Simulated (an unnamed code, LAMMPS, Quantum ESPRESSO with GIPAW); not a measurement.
# NMR parameters of a model of silicate glass, Si8Ca4O20, part 2 of 2

LAMMPS, the unnamed code and Quantum ESPRESSO with GIPAW; PBE.

So far. Step 3 (Electric field gradients): The largest coupling is 6.8 MHz, on O32 (bridging Si-O-Si).

### Step 6. Sites, surroundings and shifts

To read the numbers as a spectroscopist would, each atom is sorted by its first and second neighbours.

Shifts follow from reference lines fitted to measured solids with this functional and these files. 29Si: δ = (307.6 − σ) / 1.246, zero at TMS, fitted to 11 measured sites in Al2Si2O5(OH)4, Al2SiO5, BaSiO3, Li2Si2O5, LiAlSi2O6, Mg3Si4O10(OH)2, Na2Si2O5, SiO2 and SrLi2SiO4 and others, with a scatter of 1.4 ppm (standard error over the points kept). Those crystals were relaxed in atoms and cell by the unnamed code on the PAW set used for this model (soft_1). The σ that goes into the line is σ_iso plus the shape term of a spherical sample, 7.5 ppm here. No line is used for 43Ca: fewer than four measured compounds were at hand. The silicon line rests on four-coordinate oxides alone.

The shieldings hold no macroscopic shape term. Neighbours count within bond cut-offs, each next neighbour once, also across a shared edge; Qn counts bridges to any network cation, and angles are those at anions between two network cations; modifiers count anions within a fixed reach (Li 2.6, Na and Ca 3.0, Sr 3.2, Ba 3.4, K 3.45 Å to O), and bonds to H stay out of an anion's mean; (×n) marks like atoms. Qn is a tetrahedron with n bridging anions; a number in brackets is a coordination number. C_Q is for 17O and 43Ca.

```
atom       surroundings    further  mean bond (Å)  bridge angle (°)  σ_iso (ppm)  span (ppm)  δ_iso (ppm)  C_Q (MHz)   η_Q
 Si1                 Q3  next 3 Si          1.631               157        432.3        84.1       -106.1          -     -
 Si2                 Q3  next 3 Si          1.640               157        435.2        80.1       -108.4          -     -
 Si3                 Q3  next 3 Si          1.652               130        413.7        83.0        -91.2          -     -
 Si4                 Q2  next 2 Si          1.651               134        410.6        75.6        -88.7          -     -
 Si5                 Q3  next 3 Si          1.642               138        418.8        78.1        -95.3          -     -
 Si6                 Q3  next 3 Si          1.641               140        422.0        39.0        -97.8          -     -
 Si7                 Q4  next 4 Si          1.647               139        425.2        36.8       -100.4          -     -
 Si8                 Q3  next 3 Si          1.649               128        410.0        75.5        -88.2          -     -
 Ca9              Ca[6]          -          2.354                 -         1018         101            -      -4.98  0.69
Ca10              Ca[6]          -          2.366                 -         1031          99            -       3.69  0.81
Ca11              Ca[5]          -          2.378                 -         1078         165            -       6.05  0.94
Ca12              Ca[5]          -          2.442                 -         1099         118            -      -4.64  0.48
 O13   bridging Si-O-Si          -          1.648               155        196.6        85.5            -      -6.37  0.08
 O14   bridging Si-O-Si          -          1.649               135        192.7        71.6            -      -6.24  0.27
 O15   bridging Si-O-Si  near 1 Ca          1.683               134        175.5        46.4            -      -5.44  0.58
 O16   bridging Si-O-Si          -          1.650               133        188.9        69.8            -      -6.05  0.34
 O17  non-bridging Si-O  near 2 Ca          1.603                 -        111.4       117.2            -      -3.97  0.20
 O18   bridging Si-O-Si          -          1.644               145        199.1        78.9            -      -6.31  0.17
 O19  non-bridging Si-O  near 3 Ca          1.612                 -        119.7        54.4            -      -3.19  1.00
 O20   bridging Si-O-Si          -          1.628               142        205.8        80.5            -      -5.96  0.25
 O21   bridging Si-O-Si          -          1.635               135        183.7        55.8            -      -5.58  0.25
 O22   bridging Si-O-Si          -          1.670               124        178.6        52.2            -      -5.89  0.40
 O23  non-bridging Si-O  near 2 Ca          1.598                 -        103.7        73.4            -      -3.03  0.11
 O24  non-bridging Si-O  near 2 Ca          1.602                 -        113.4       119.1            -      -3.22  0.77
 O25  non-bridging Si-O  near 2 Ca          1.613                 -         99.5        99.9            -      -3.39  0.74
 O26   bridging Si-O-Si  near 2 Ca          1.695               126        163.5        25.7            -      -4.86  0.45
 O27  non-bridging Si-O  near 2 Ca          1.598                 -         80.0       113.5            -      -3.21  0.25
 O28  non-bridging Si-O  near 2 Ca          1.620                 -         77.5       101.1            -      -3.50  0.35
 O29   bridging Si-O-Si  near 1 Ca          1.680               132        171.3        29.3            -      -5.76  0.19
 O30  non-bridging Si-O  near 3 Ca          1.653                 -        137.5        54.4            -      -3.65  0.27
 O31   bridging Si-O-Si          -          1.625               172        205.8        92.7            -      -6.71  0.10
 O32   bridging Si-O-Si          -          1.651               153        209.1        98.5            -      -6.76  0.21
```

Gathered by surroundings (P_Q = |C_Q| (1 + η²/3)^½):

```
nucleus       surroundings  atoms  scale  mean (ppm)      range (ppm)  mean P_Q (MHz)
   29Si                 Q2      1  δ_iso       -88.7                -               -
   29Si                 Q3      6  δ_iso       -97.8  -108.4 to -88.2               -
   29Si                 Q4      1  δ_iso      -100.4                -               -
    17O  non-bridging Si-O      8  σ_iso       105.3    77.5 to 137.5            3.55
    17O   bridging Si-O-Si     12  σ_iso       189.2   163.5 to 209.1            6.08
   43Ca              Ca[6]      2  σ_iso        1025     1018 to 1031            4.72
   43Ca              Ca[5]      2  σ_iso        1089     1078 to 1099            5.84
```

Simulated spectrum: 29Si MAS at 30 kHz, 23.5 T (198.9 MHz), lines broadened by 6 ppm; rigid lattice, with dipolar and J couplings left out.

```csv
δ (ppm),intensity
-63.4,0.00
-65.4,0.00
-67.4,0.01
-69.4,0.01
-71.4,0.01
-73.4,0.01
-75.4,0.02
-77.4,0.02
-79.4,0.03
-81.4,0.06
-83.4,0.15
-85.4,0.41
-87.4,0.81
-89.4,1.00
-91.4,0.88
-93.4,0.76
-95.4,0.80
-97.4,0.86
-97.6,0.86
-99.4,0.79
-101.4,0.61
-103.4,0.51
-105.4,0.62
-107.1,0.68
-107.4,0.68
-109.4,0.51
-111.4,0.25
-113.4,0.09
-115.4,0.04
-117.4,0.02
-119.4,0.02
-121.4,0.01
-123.4,0.01
-125.4,0.01
-127.4,0.01
-129.4,0.00
-131.4,0.00
-133.3,0.00
```

Well-separated maxima, weaker and overlapping ones left out (ppm: height): -89.4: 1.00, -97.6: 0.86, -107.1: 0.68.

### Step 7. Result

One setting is changed on the same model to see how far the values hang on it.

Mean and r.m.s. change of σ_iso (ppm) by element against the run above.

```
                   run  Si mean  Si r.m.s.  O mean  O r.m.s.  Ca mean  Ca r.m.s.
one k-point, (¼, ¼, ¼)     +0.7        1.6    -0.7       3.7     +1.8        2.5
```

### Step 8. Beside measured glasses

The compositions differ from the model's, so these are comparisons of like units and no test of the model as a whole.

```
nucleus  unit  quantity  model, mean  atoms    measured                            in                                                                                                                                                                                       source
   29Si    Q2     δ_iso    -88.7 ppm      1     -83 ppm       CaO–SiO2−(P2O5) glasses  “Local structures of mesoporous bioactive glasses and their surface alterations in vitro: inferences from solid-state nuclear magnetic resonance” (2012; pmc:3270387), quoting earlier work
   29Si    Q3     δ_iso    -97.8 ppm      6     -90 ppm       CaO–SiO2−(P2O5) glasses  “Local structures of mesoporous bioactive glasses and their surface alterations in vitro: inferences from solid-state nuclear magnetic resonance” (2012; pmc:3270387), quoting earlier work
   29Si    Q4     δ_iso   -100.4 ppm      1  -102.9 ppm  70 SiO2–8 MgO–10 CaO–12 Na2O                                                                  “Vibrational disorder and densification-induced homogenization of local elasticity in silicate glasses” (2021; pmc:8712522)
```

### Step 9. What came out

- non-bridging anions per network cation: 1.00
- 29Si in Q2: 1 atom, mean δ_iso -88.7 ppm
- 29Si in Q3: 6 atoms, mean δ_iso -97.8 ppm
- 29Si in Q4: 1 atom, mean δ_iso -100.4 ppm
- 17O, non-bridging Si-O: 8 atoms, mean σ_iso 105.3 ppm, mean P_Q 3.55 MHz
- 17O, bridging Si-O-Si: 12 atoms, mean σ_iso 189.2 ppm, mean P_Q 6.08 MHz
- 43Ca, Ca with 6 neighbours: 2 atoms, mean σ_iso 1025 ppm, mean P_Q 4.72 MHz
- 43Ca, Ca with 5 neighbours: 2 atoms, mean σ_iso 1089 ppm, mean P_Q 5.84 MHz

**Reading.** The 32 atoms fall into 7 classes of surroundings; 29Si covers δ_iso -108.4 to -88.2 ppm over Q2, Q3 and Q4. The mean 29Si shift doesn't fall clearly at every step from Q2 to Q4 here (-9.2 and -2.6 ppm per bridge), as the usual order would have it; the classes hold few atoms. Non-bridging oxygens have smaller couplings than bridging ones (mean P_Q 3.6 against 6.1 MHz), as their bonds to the modifiers are more ionic. Over the 6 sites of class Q3, δ_iso falls with the mean bridging angle, by 0.64 ppm for each degree (correlation -0.99; few points, so a rough guide). Over the 12 sites of class bridging Si-O-Si, σ_iso rises with the mean bridging angle, by 0.83 ppm for each degree (correlation +0.78). The cell grew by 5.0 % in volume. With one k-point, (¼, ¼, ¼) the shieldings of O move most, by 3.7 ppm r.m.s. Of the shifts compared, 29Si in Q3 lies farthest from the measured value, by 7.8 ppm, and 29Si in Q4 nearest, by 2.5 ppm. The shares of structural units belong to this one small cell, cooled at 10 K/ps, and are not those of a real glass; strain and the lack of motion tend to raise C_Q of tetrahedral and modifier sites. In tests on four oxide crystals this set-up gave field gradients 4 to 9 % above those of a second PAW code at oxygen, and 6 % below at Al in corundum. Semilocal functionals place the empty d states of Ca too low, which deshields neighbouring O and F too much. The k mesh (2×2×2, shifted) is coarse and was not converged for this cell.

[Logs are printed without paths, hosts, clocks, repeated set-up lines and the standing remarks that a program may print on its own settings, such as how far it seeks lower states.]

[Hosts, paths, dates, database ids (printed as entryN), source tags and the programs' standing remarks are cut or masked in the printed files.]

[Where a shifted k mesh is named, it is that of the shielding runs; field gradients and relaxations by the unnamed code can have run on the unshifted mesh.]

[This study's Quantum ESPRESSO runs used a patched development version (8.0dev).]
